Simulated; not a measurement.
# LiLaO2 (P2_1/c): Li_i (6-fold void), q = −1

One charge state (−1) of a self-interstitial in LiLaO2 (P2_1/c), run in a cell of 64 host atoms with 1 Li put in.

Program: an electronic-structure code. Level of theory: plane-wave PAW DFT, PBEsol; relaxation and single points of a defect supercell at fixed charge in a uniform background. Results are calculated unless marked as measured.

## Step 1: The starting structure

The cell holds 65 atoms: 17 Li, 16 La and 32 O. Its edges and angles: a = 10.981 Å, b = 9.563 Å, c = 10.981 Å, α = 111.2°, β = 111.8°, γ = 111.1°. It derives from LiLaO2 (space group P2_1/c). Nearest the centre at fractional (0.441, 0.634, 0.553): Li65 at 0.00 Å, La17 at 2.03 Å, O61 at 2.05 Å, La30 at 2.05 Å, O52 at 2.07 Å, Li12 at 2.08 Å, O46 at 2.11 Å, Li1 at 2.44 Å. The cell carries charge −1.

Screening for the image-charge correction: ε∞ = (4.50, 4.58, 4.51), ε0 = principal values (19.87, 20.07, 24.42), from a response run on this crystal (DFPT, PBEsol) at that run's own cell.

The cell's shortest repeat is 9.6 Å.

The total moment is held at 2 μB.

## Step 2: Relaxation, PBEsol

Each atom starts 0.05 Å or so off its site in a random direction. Forces are taken at one point at (¼, ¼, ¼). The cell holds 1 electron more than the neutral one, with a uniform background that keeps it neutral on the whole. The moment is locked at 2 μB to get this spin state; other moments, where tried, are runs of their own.

Contents of qm1_M2.relax/input.yaml:

```yaml
crystal:
  lattice:
    - [-7.10172383, 6.15869257, 5.67639954]
    - [4.55785073, -6.15869257, 5.72242795]
    - [7.10172383, 6.15869257, -5.67639954]
  atoms:
    - { symbol: Li, position: [0.33570452, 0.3238903, 0.34722589] }
    - { symbol: Li, position: [0.33570452, 0.8238903, 0.84722589] }
    - { symbol: Li, position: [0.83570452, 0.3238903, 0.84722589] }
    - { symbol: Li, position: [0.83570452, 0.8238903, 0.34722589] }
    - { symbol: Li, position: [0.02333559, 0.4261097, 0.26181421] }
    - { symbol: Li, position: [0.02333559, 0.9261097, 0.76181421] }
    - { symbol: Li, position: [0.52333559, 0.4261097, 0.76181421] }
    - { symbol: Li, position: [0.52333559, 0.9261097, 0.26181421] }
    - { symbol: Li, position: [0.16429548, 0.1761097, 0.65277411] }
    - { symbol: Li, position: [0.16429548, 0.6761097, 0.15277411] }
    - { symbol: Li, position: [0.66429548, 0.1761097, 0.15277411] }
    - { symbol: Li, position: [0.66429548, 0.6761097, 0.65277411] }
    - { symbol: Li, position: [0.47666441, 0.0738903, 0.73818579] }
    - { symbol: Li, position: [0.47666441, 0.5738903, 0.23818579] }
    - { symbol: Li, position: [0.97666441, 0.0738903, 0.23818579] }
    - { symbol: Li, position: [0.97666441, 0.5738903, 0.73818579] }
    - { symbol: La, position: [0.31346854, 0.49787746, 0.61403179] }
    - { symbol: La, position: [0.31346854, 0.99787746, 0.11403179] }
    - { symbol: La, position: [0.81346854, 0.49787746, 0.11403179] }
    - { symbol: La, position: [0.81346854, 0.99787746, 0.61403179] }
    - { symbol: La, position: [0.11615433, 0.25212254, 0.06559107] }
    - { symbol: La, position: [0.11615433, 0.75212254, 0.56559107] }
    - { symbol: La, position: [0.61615433, 0.25212254, 0.56559107] }
    - { symbol: La, position: [0.61615433, 0.75212254, 0.06559107] }
    - { symbol: La, position: [0.18653146, 0.00212254, 0.38596821] }
    - { symbol: La, position: [0.18653146, 0.50212254, 0.88596821] }
    - { symbol: La, position: [0.68653146, 0.00212254, 0.88596821] }
    - { symbol: La, position: [0.68653146, 0.50212254, 0.38596821] }
    - { symbol: La, position: [0.38384567, 0.24787746, 0.93440893] }
    - { symbol: La, position: [0.38384567, 0.74787746, 0.43440893] }
    - { symbol: La, position: [0.88384567, 0.24787746, 0.43440893] }
    - { symbol: La, position: [0.88384567, 0.74787746, 0.93440893] }
    - { symbol: O, position: [0.12729314, 0.05250471, 0.16469353] }
    - { symbol: O, position: [0.12729314, 0.55250471, 0.66469353] }
    - { symbol: O, position: [0.62729314, 0.05250471, 0.66469353] }
    - { symbol: O, position: [0.62729314, 0.55250471, 0.16469353] }
    - { symbol: O, position: [0.11218881, 0.19749529, 0.82478842] }
    - { symbol: O, position: [0.11218881, 0.69749529, 0.32478842] }
    - { symbol: O, position: [0.61218881, 0.19749529, 0.32478842] }
    - { symbol: O, position: [0.61218881, 0.69749529, 0.82478842] }
    - { symbol: O, position: [0.37270686, 0.44749529, 0.83530647] }
    - { symbol: O, position: [0.37270686, 0.94749529, 0.33530647] }
    - { symbol: O, position: [0.87270686, 0.44749529, 0.33530647] }
    - { symbol: O, position: [0.87270686, 0.94749529, 0.83530647] }
    - { symbol: O, position: [0.38781119, 0.30250471, 0.17521158] }
    - { symbol: O, position: [0.38781119, 0.80250471, 0.67521158] }
    - { symbol: O, position: [0.88781119, 0.30250471, 0.67521158] }
    - { symbol: O, position: [0.88781119, 0.80250471, 0.17521158] }
    - { symbol: O, position: [0.08328271, 0.18499896, 0.47130777] }
    - { symbol: O, position: [0.08328271, 0.68499896, 0.97130777] }
    - { symbol: O, position: [0.58328271, 0.18499896, 0.97130777] }
    - { symbol: O, position: [0.58328271, 0.68499896, 0.47130777] }
    - { symbol: O, position: [0.28630881, 0.06500104, 0.64828375] }
    - { symbol: O, position: [0.28630881, 0.56500104, 0.14828375] }
    - { symbol: O, position: [0.78630881, 0.06500104, 0.14828375] }
    - { symbol: O, position: [0.78630881, 0.56500104, 0.64828375] }
    - { symbol: O, position: [0.41671729, 0.31500104, 0.52869223] }
    - { symbol: O, position: [0.41671729, 0.81500104, 0.02869223] }
    - { symbol: O, position: [0.91671729, 0.31500104, 0.02869223] }
    - { symbol: O, position: [0.91671729, 0.81500104, 0.52869223] }
    - { symbol: O, position: [0.21369119, 0.43499896, 0.35171625] }
    - { symbol: O, position: [0.21369119, 0.93499896, 0.85171625] }
    - { symbol: O, position: [0.71369119, 0.43499896, 0.85171625] }
    - { symbol: O, position: [0.71369119, 0.93499896, 0.35171625] }
  supercell: [1, 1, 1]
  defects:
    - { interstitial: { symbol: Li, position: [0.441262, 0.633824, 0.55312] } }
total_charge: -1
basis:
  ecutwfc: 420
  xc_grid: 2
hamiltonian:
  xc: pbesol
kpoints:
  mp_grid: { grid: [1, 1, 1], shift: [0.25, 0.25, 0.25] }
magnetization:
  spin_polarized: true
  initial_magnetization: 2
  spin_locking: { lock_magnetization: hard }
scf:
  occupations: { method: fixed }
  max_iter: 100
output:
  forces: true
  charged_corrections:
    epsilon: [4.5, 4.58, 4.51]
    static_epsilon: [[20.94, 0.0, 1.74], [0.0, 19.87, 0.0], [1.74, 0.0, 23.55]]
relax:
  f_tol: 0.02
  max_steps: 80
  random_displacement: { amplitude: 0.05, seed: 1799 }
checkpoint:
  write: "../qm1_M2.relax.run"
  compress: false
  write_wavefunctions: true
  write_every: 100000
```

The run is started by

```
$ dft run input.yaml --threads 4 --pin off --max-ram 7536MiB --backend cpu --events-out ev --progress --plain --runs-dir out
```

Numbers of over 12 decimals in the logs are rounded to 6 here.

What it wrote:

```text
[... repeated set-up lines and file paths are left out, and long positions are rounded to six places ...]
Engine: dft, aarch64-unknown-linux-gnu
Pseudopotentials: kind: paw
Pseudopotential: Li, paw, valence charge 3, recommended cutoff 420 eV (normal), Li.paw
Pseudopotential: La, paw, valence charge 11, recommended cutoff 420 eV (normal), La.paw
Pseudopotential: O, paw, valence charge 6, recommended cutoff 420 eV (normal), O.paw
Functional definition: PBEsol
  exchange = pbesol_x
  correlation = pbesol_c
Crystal: 65 atoms, lattice volume = 819.245 Å³
Basis set: ecut = 420 eV, 16015 PW (Γ), exchange–correlation on 150×128×150 points (8 copies of the dense FFT grid, shifted against one another)
Bands: 276, of which v1, the nominal top of the filled ones, is band 210 counted from 1 (209 counted from 0)
Symmetry: 1 space group operations
k-points: 1
Non-local potential: Li, projectors of the file, l = 0: 3, l = 1: 2, l = 2: 1
Non-local potential: La, projectors of the file, l = 0: 3, l = 1: 2, l = 2: 2, l = 3: 3
Non-local potential: O, projectors of the file, l = 0: 2, l = 1: 2, l = 2: 1
PAW form: soft (Blöchl's): semilocal exchange-correlation on the pseudo side does not see the compensation charge
PAW frozen core: La, regenerated for the run's functional, and the local potential with it (the file was generated under x = pbe(κ = 0.804, μ = 0.219515), c = pbe(β = 0.066725))
PAW frozen core: O, regenerated for the run's functional, and the local potential with it (the file was generated under x = pbe(κ = 0.804, μ = 0.219515), c = pbe(β = 0.066725))
PAW one-centre angular grid: Li, 110 points (default); XC on 64 Gauss nodes
PAW one-centre angular grid: La, 590 points (default); XC on 64 Gauss nodes
PAW one-centre angular grid: O, 110 points (default); XC on 64 Gauss nodes
Initial density: superposition of atomic densities (chi_scale 0.1, normalization cell, long waves kept (reshape's long-wave potential 0.10 eV rms))
Starting moments: Σ|m| = 2 μB on 65 of 65 sites
Initial wavefunctions: pseudopotential atomic-orbital guess
Functional: x = pbesol(κ = 0.804, μ = 0.123457), c = pbesol(β = 0.046)
SCF iter   1: F=—  HF=-120073.134624 eV  |F-HF|=—  |Δ(HF+E_count)|=         —  Δρ=4.97e-2 (↑4.97e-2 ↓3.74e-2)  dr2=7.88e1  dr2_m=1.24e0  M=2.000 μB ∫|m|=2.104 μB  β_m=0.30  ethr=3.10e-3  ⟨swp⟩=5.0  Hψ=1652  notcnv=0  defer=124
preconditioner: auto → Resta (q_TF=auto, 2.441 Å⁻¹)  ε∞=6.0  [insulator: Δε(μ)=0.076 eV  Ē_g=10.896 eV  n_scr=206 (ndim 8)  ℏωp=24.4 eV  f_vac=0.000  ε∞_Penn≈6.0]
spin=Collinear: Resta preconditioning applied to the charge; magnetization (m = ρ↑ − ρ↓) channel mixes plain (no charge-response kernel on spin).
SCF iter   2: F=—  HF=-120062.479119 eV  |F-HF|=—  |Δ(HF+E_count)|=    1.07e1  Δρ=1.63e-2 (↑1.63e-2 ↓1.48e-2)  dr2=1.11e1  dr2_m=1.13e-1  M=2.000 μB ∫|m|=2.012 μB  β_m=0.33  ethr=3.10e-3  ⟨swp⟩=6.0  Hψ=1027  notcnv=0  defer=120
SCF iter   3: F=—  HF=-120061.605322 eV  |F-HF|=—  |Δ(HF+E_count)|=   8.74e-1  Δρ=1.05e-2 (↑1.05e-2 ↓1.02e-2)  dr2=4.97e0  dr2_m=4.44e-2  M=2.000 μB ∫|m|=2.009 μB  β_m=0.60  ethr=2.65e-3  ⟨swp⟩=3.5  Hψ=607  notcnv=0  defer=126
SCF iter   4: F=—  HF=-120061.265878 eV  |F-HF|=—  |Δ(HF+E_count)|=   3.39e-1  Δρ=6.15e-3 (↑6.15e-3 ↓4.75e-3)  dr2=1.15e0  dr2_m=2.80e-2  M=2.000 μB ∫|m|=2.051 μB  β_m=0.57  ethr=1.18e-3  ⟨swp⟩=4.0  Hψ=834  notcnv=0  defer=128
SCF iter   5: F=—  HF=-120061.154419 eV  |F-HF|=—  |Δ(HF+E_count)|=   1.11e-1  Δρ=1.83e-3 (↑1.83e-3 ↓1.56e-3)  dr2=1.58e-1  dr2_m=2.45e-3  M=2.000 μB ∫|m|=2.068 μB  β_m=0.63  ethr=2.74e-4  ⟨swp⟩=4.5  Hψ=731  notcnv=0  defer=128
SCF iter   6: F=—  HF=-120061.160751 eV  |F-HF|=—  |Δ(HF+E_count)|=   6.33e-3  Δρ=9.06e-4 (↑9.06e-4 ↓6.82e-4)  dr2=3.47e-2  dr2_m=7.39e-4  M=2.000 μB ∫|m|=2.096 μB  β_m=0.72  ethr=3.75e-5  ⟨swp⟩=5.0  Hψ=742  notcnv=0  defer=128
SCF iter   7: F=—  HF=-120061.165576 eV  |F-HF|=—  |Δ(HF+E_count)|=   4.83e-3  Δρ=6.99e-4 (↑6.99e-4 ↓3.83e-4)  dr2=1.52e-2  dr2_m=5.64e-4  M=2.000 μB ∫|m|=2.112 μB  β_m=0.70  ethr=8.26e-6  ⟨swp⟩=4.0  Hψ=790  notcnv=0  defer=128
SCF iter   8: F=—  HF=-120061.165197 eV  |F-HF|=—  |Δ(HF+E_count)|=   3.80e-4  Δρ=2.02e-4 (↑2.02e-4 ↓1.82e-4)  dr2=1.36e-3  dr2_m=1.47e-5  M=2.000 μB ∫|m|=2.113 μB  β_m=0.72  ethr=3.63e-6  ⟨swp⟩=3.5  Hψ=638  notcnv=0  defer=128
SCF iter   9: F=—  HF=-120061.165286 eV  |F-HF|=—  |Δ(HF+E_count)|=   8.93e-5  Δρ=8.92e-5 (↑8.92e-5 ↓7.14e-5)  dr2=2.37e-4  dr2_m=7.10e-6  M=2.000 μB ∫|m|=2.114 μB  β_m=0.73  ethr=3.23e-7  ⟨swp⟩=2.5  Hψ=784  notcnv=0  defer=128
SCF iter  10: F=—  HF=-120061.165303 eV  |F-HF|=—  |Δ(HF+E_count)|=   1.71e-5  Δρ=3.68e-5 (↑3.68e-5 ↓3.41e-5)  dr2=4.63e-5  dr2_m=1.23e-6  M=2.000 μB ∫|m|=2.115 μB  β_m=0.77  ethr=5.64e-8  ⟨swp⟩=2.5  Hψ=819  notcnv=0  defer=128
SCF iter  11: F=—  HF=-120061.165309 eV  |F-HF|=—  |Δ(HF+E_count)|=   5.67e-6  Δρ=2.37e-5 (↑2.37e-5 ↓1.99e-5)  dr2=1.48e-5  dr2_m=2.45e-7  M=2.000 μB ∫|m|=2.114 μB  β_m=0.74  ethr=2.38e-9  ⟨swp⟩=5.0  Hψ=1539  notcnv=0
SCF iter  12: F=—  HF=-120061.165308 eV  |F-HF|=—  |Δ(HF+E_count)|=   9.56e-7  Δρ=8.10e-6 (↑8.10e-6 ↓6.46e-6)  dr2=2.49e-6  dr2_m=5.99e-8  M=2.000 μB ∫|m|=2.114 μB  β_m=0.80  ethr=2.38e-9  ⟨swp⟩=4.5  Hψ=1476  notcnv=0
SCF iter  13: F=-120061.165308 eV  HF=-120061.165308 eV  |F-HF|=5.78e-7  |Δ(HF+E_count)|=   5.05e-8  Δρ=5.20e-6 (↑5.20e-6 ↓4.24e-6)  dr2=8.35e-7  dr2_m=2.21e-8  M=2.000 μB ∫|m|=2.114 μB  ethr=5.92e-10  ⟨swp⟩=4.0  Hψ=1273  notcnv=0
SCF 1 converged in 13 iterations: F = -120061.165308 eV  dr2 = 8.35e-7
  greatest PAW one-centre occupation: 1.001 electrons in one spin orbital (limit 2), on the Li atom at site 64 (counted from 0), in its partial waves of l = 0
relax step   1: F+E_penalty+E_count = -120061.16530752 eV  Δ(F+E_penalty+E_count) = +0.000e0 eV  max|allowed force component| = 5.224e0 eV/Å  Δτ_max = 0.0000 Å  (13 SCF iters, dr2 threshold 1.00e-5 eV, accepted)
[... the SCF cycles and remarks between the steps are left out from here to the last step ...]
relax step   2: F+E_penalty+E_count = -120063.25561884 eV  Δ(F+E_penalty+E_count) = -2.090e0 eV  max|allowed force component| = 1.817e0 eV/Å  Δτ_max = 0.1906 Å  (11 SCF iters, dr2 threshold 1.00e-4 eV, accepted)
relax step   3: F+E_penalty+E_count = -120064.03209652 eV  Δ(F+E_penalty+E_count) = -7.765e-1 eV  max|allowed force component| = 5.641e-1 eV/Å  Δτ_max = 0.2000 Å  (10 SCF iters, dr2 threshold 1.00e-4 eV, accepted)
relax step   4: F+E_penalty+E_count = -120064.40615840 eV  Δ(F+E_penalty+E_count) = -3.741e-1 eV  max|allowed force component| = 4.523e-1 eV/Å  Δτ_max = 0.2000 Å  (8 SCF iters, dr2 threshold 3.07e-5 eV, accepted)
[...]
relax step  15: F+E_penalty+E_count = -120065.82390204 eV  Δ(F+E_penalty+E_count) = -6.464e-2 eV  max|allowed force component| = 1.099e-1 eV/Å  Δτ_max = 0.0850 Å  (10 SCF iters, accepted)
relax step  16: F+E_penalty+E_count = -120065.50077998 eV  Δ(F+E_penalty+E_count) = +3.231e-1 eV  max|allowed force component| = 8.148e-1 eV/Å  Δτ_max = 0.1000 Å  (9 SCF iters, dr2 threshold 1.63e-6 eV, rejected (line search))
relax step  17: F+E_penalty+E_count = -120065.83156948 eV  Δ(F+E_penalty+E_count) = -7.667e-3 eV  max|allowed force component| = 5.247e-2 eV/Å  Δτ_max = 0.0338 Å  (11 SCF iters, accepted)
relax step  18: F+E_penalty+E_count = -120065.82160821 eV  Δ(F+E_penalty+E_count) = +9.961e-3 eV  max|allowed force component| = 1.326e-1 eV/Å  Δτ_max = 0.0316 Å  (9 SCF iters, rejected (line search))
SCF iter   1: F=—  HF=-120065.836015 eV  |F-HF|=—  |Δ(HF+E_count)|=         —  Δρ=6.05e-4 (↑6.05e-4 ↓5.46e-4)  dr2=9.73e-3  dr2_m=1.96e-4  M=2.000 μB ∫|m|=2.100 μB  β_m=0.30  ethr=2.79e-5  ⟨swp⟩=6.0  Hψ=1050  notcnv=0  defer=128
SCF iter   2: F=—  HF=-120065.835191 eV  |F-HF|=—  |Δ(HF+E_count)|=   8.24e-4  Δρ=4.07e-4 (↑4.07e-4 ↓3.71e-4)  dr2=4.18e-3  dr2_m=9.40e-5  M=2.000 μB ∫|m|=2.100 μB  β_m=0.56  ethr=2.32e-6  ⟨swp⟩=2.0  Hψ=574  notcnv=0  defer=128
SCF iter   3: F=—  HF=-120065.834750 eV  |F-HF|=—  |Δ(HF+E_count)|=   4.41e-4  Δρ=1.15e-4 (↑1.15e-4 ↓1.15e-4)  dr2=4.37e-4  dr2_m=4.66e-6  M=2.000 μB ∫|m|=2.100 μB  β_m=0.56  ethr=9.96e-7  ⟨swp⟩=2.5  Hψ=728  notcnv=0  defer=128
SCF iter   4: F=—  HF=-120065.834688 eV  |F-HF|=—  |Δ(HF+E_count)|=   6.13e-5  Δρ=3.66e-5 (↑3.66e-5 ↓3.43e-5)  dr2=4.57e-5  dr2_m=6.64e-7  M=2.000 μB ∫|m|=2.101 μB  β_m=0.73  ethr=1.04e-7  ⟨swp⟩=2.0  Hψ=630  notcnv=0  defer=125
SCF iter   5: F=—  HF=-120065.834744 eV  |F-HF|=—  |Δ(HF+E_count)|=   5.55e-5  Δρ=1.14e-5 (↑1.08e-5 ↓1.14e-5)  dr2=3.93e-6  dr2_m=6.33e-8  M=2.000 μB ∫|m|=2.101 μB  β_m=0.77  ethr=1.09e-8  ⟨swp⟩=2.0  Hψ=843  notcnv=0  defer=117
SCF iter   6: F=—  HF=-120065.834745 eV  |F-HF|=—  |Δ(HF+E_count)|=   7.34e-7  Δρ=7.19e-6 (↑7.19e-6 ↓7.08e-6)  dr2=1.40e-6  dr2_m=1.10e-8  M=2.000 μB ∫|m|=2.101 μB  β_m=0.69  ethr=9.37e-10  ⟨swp⟩=2.0  Hψ=816  notcnv=0  defer=117
SCF iter   7: F=—  HF=-120065.834745 eV  |F-HF|=—  |Δ(HF+E_count)|=   9.70e-8  Δρ=2.06e-6 (↑1.94e-6 ↓2.06e-6)  dr2=1.17e-7  dr2_m=3.22e-9  M=2.000 μB ∫|m|=2.101 μB  β_m=0.76  ethr=3.34e-10  ⟨swp⟩=2.0  Hψ=789  notcnv=0  defer=117
SCF iter   8: F=-120065.834745 eV  HF=-120065.834745 eV  |F-HF|=1.83e-9  |Δ(HF+E_count)|=   3.62e-8  Δρ=5.18e-7 (↑5.02e-7 ↓5.18e-7)  dr2=9.38e-9  dr2_m=4.11e-10  M=2.000 μB ∫|m|=2.101 μB  ethr=2.38e-11  ⟨swp⟩=4.0  Hψ=1403  notcnv=0
SCF 19 converged in 8 iterations: F = -120065.834745 eV  dr2 = 9.38e-9
relax step  19: F+E_penalty+E_count = -120065.83474460 eV  Δ(F+E_penalty+E_count) = -3.175e-3 eV  max|allowed force component| = 1.676e-2 eV/Å  Δτ_max = 0.0108 Å  (8 SCF iters, accepted)
NSCF: frozen V_eff on 1 k-points
the band table was solved once a step of the walk had ended and its energy, with any forces and stress, was formed, with the checks that follow a solve (2833 applications of the Hamiltonian). They found nothing against the state; [...]
SCF converged after 8 iterations
Stability checked in part: among states of this total moment the steps that led to this state did not find it unstable. No probe was made; neither looks for a lower state of another moment (fixed_total_moment; see scf.lower_state_search)
Magnetization: 2.0000 μB (211.0000 up, 209.0000 down)
Absolute magnetization: 2.1094 μB (∫|ρ↑−ρ↓|, with the PAW one-centre terms)
Spin contamination: 0.0045 ħ² per cell (⟨S²⟩ above its minimum at these occupations)
Per-site moments (μB) at R_I (Å): [(0.00065191, 0.775159), (0.00133828, 0.795076), (0.0002025, 0.780982), [... 62 left out ...]
Free energy (F): -120065.834745 eV
Harris-Foulkes:  -120065.834745 eV  (|F-HF|=1.83e-9)
Internal energy: -120065.834745 eV  (E = F + TS)
E sigma→0 (E₀):  -120065.834745 eV
Fermi energy:    12.359118 (↑ 12.359118, ↓ 8.597023) eV
--- Per-component energies (eV) ---
  E_band       = -1287.463654
  E_kinetic    = 9124.310498
  E_local      = -16135.675458  (includes V_loc(G=0)·N_el)
  E_nonlocal   = 2558.232002
  E_hartree    = 5610.109406
  E_xc         = -4784.300784
  E_vxc        = -5659.570107  (∫ρ·V_xc dr)
  E_paw        = -90479.586083  (= ΣΔE_a)
  E_vpaw       = -2395.056930  (= ΣTr[D̂ρ^β])
  E_aug_tail   = 0.077671  (compensation charges beyond the density's cutoff)
  E_ewald      = -25962.843361
  E_core_change = 3.841364  (= ΣΔE_core)
  E_smearing   = -0.000000  (= −TS)
  E_closure    = 0.000000  (closes the sum)
  E_deformation_potential = -20.822487  (in the stress; not in F)
  Σ components = -120065.834745   (vs F -120065.834745, Δ=0.00e0)
--- Forces (eV/Å), atoms counted from 1 ---
  atom   1  Li    -0.00126624    -0.00490816     0.00407880
  atom   2  Li    -0.00268245     0.00661766    -0.00108122
  [... 9 atoms left out ...]
  atom  12  Li     0.00144537     0.00262328     0.00018771
  [... 4 atoms left out ...]
  atom  17  La     0.01676309     0.00598073    -0.00001137
  [... 12 atoms left out ...]
  atom  30  La     0.00302227    -0.00203046    -0.01199585
  [... 9 atoms left out ...]
  atom  40  O     -0.00731024    -0.00239503    -0.00408323
  [... 5 atoms left out ...]
  atom  46  O      0.00483193    -0.00175891     0.00389627
  [... 5 atoms left out ...]
  atom  52  O     -0.00036007    -0.00398596    -0.00180722
  [... 4 atoms left out ...]
  atom  57  O     -0.00129463     0.00650621    -0.00165860
  [... 3 atoms left out ...]
  atom  61  O     -0.00091970     0.00150261    -0.00065948
  [... 3 atoms left out ...]
  atom  65  Li    -0.00193823     0.00026790     0.00529818
  max |Σ_I F_I| component: 1.43e-5 eV/Å
--- Charged-cell corrections in eV (Makov–Payne, q = -1.000 e, ε = [[20.940, 0.000, 1.740], [0.000, 19.870, 0.000], [1.740, 0.000, 23.550]]) ---
  F (periodic)     = -120065.834745  (uncorrected; the corrections below are reported, never added to it)
  E_corr1          = +0.103348  (monopole, q²α_M/2ε̄L, of the cell on which ε is isotropic)
  F Makov-Payne    = -120065.731396  (F + E_corr1; no measured alignment; for a localised charge, not one spread in a band: unchecked)
  no potential alignment in this run, which stands beside a crystal: run the host's input off dft write-host-input, and read the two finished runs by dft place-levels (neither reads a slab, a wire or a sheet, whose cell leaves a vacuum)
--- Band table (eV) ---
  k-point 0 ↑: bands = ["-34.0536", "-34.0175", "-33.9366", "-33.9161", [... 268 left out ...] "14.1697", "14.1747", "14.1880", "14.1952"]
  k-point 0 ↓: bands = ["-34.0280", "-34.0158", "-33.9363", "-33.9099", [... 268 left out ...] "14.1933", "14.1985", "14.2071", "14.2183"]
--- Relaxed structure (19 steps of the walk, 16 accepted, 0 SCFs on fresh bases) ---
  F+E_penalty+E_count = -120065.83474460 eV   max|allowed force component| = 1.676e-2 eV/Å
  atoms:
    - { symbol: Li, position: [0.317730, 0.306291, 0.339498] }
    - { symbol: Li, position: [0.334003, 0.829397, 0.845991] }
    [... 9 atoms left out ...]
    - { symbol: Li, position: [0.790845, 0.755548, 0.651618] }
    [... 4 atoms left out ...]
    - { symbol: La, position: [0.298102, 0.496427, 0.610455] }
    [... 12 atoms left out ...]
    - { symbol: La, position: [0.380177, 0.744075, 0.434341] }
    [... 9 atoms left out ...]
    - { symbol: O, position: [0.604028, 0.693219, 0.819761] }
    [... 5 atoms left out ...]
    - { symbol: O, position: [0.382021, 0.802536, 0.673641] }
    [... 5 atoms left out ...]
    - { symbol: O, position: [0.585910, 0.683241, 0.487567] }
    [... 4 atoms left out ...]
    - { symbol: O, position: [0.413977, 0.321717, 0.529788] }
    [... 3 atoms left out ...]
    - { symbol: O, position: [0.212802, 0.431251, 0.346166] }
    [... 3 atoms left out ...]
    - { symbol: Li, position: [0.577410, 0.566066, 0.612838] }
```

Wall time 6.9 min (4 threads of Arm Neoverse V2, shared host); peak memory 2.6 GiB; 27 min of CPU time.

(Continued in part 2 of 2.)

[Logs are printed without paths, hosts, clocks, repeated set-up lines and the standing remarks that a program may print on its own settings, such as how far it seeks lower states.]

[Hosts, paths, dates, database ids (printed as entryN), source tags and the programs' standing remarks are cut or masked in the printed files.]

[A defect's name tells the site on which it was built; relaxed atoms can leave that site.]

[For some hosts the program warned that the k-mesh of the response run may be too coarse for force constants and the static dielectric constant; such warnings are not shown here.]
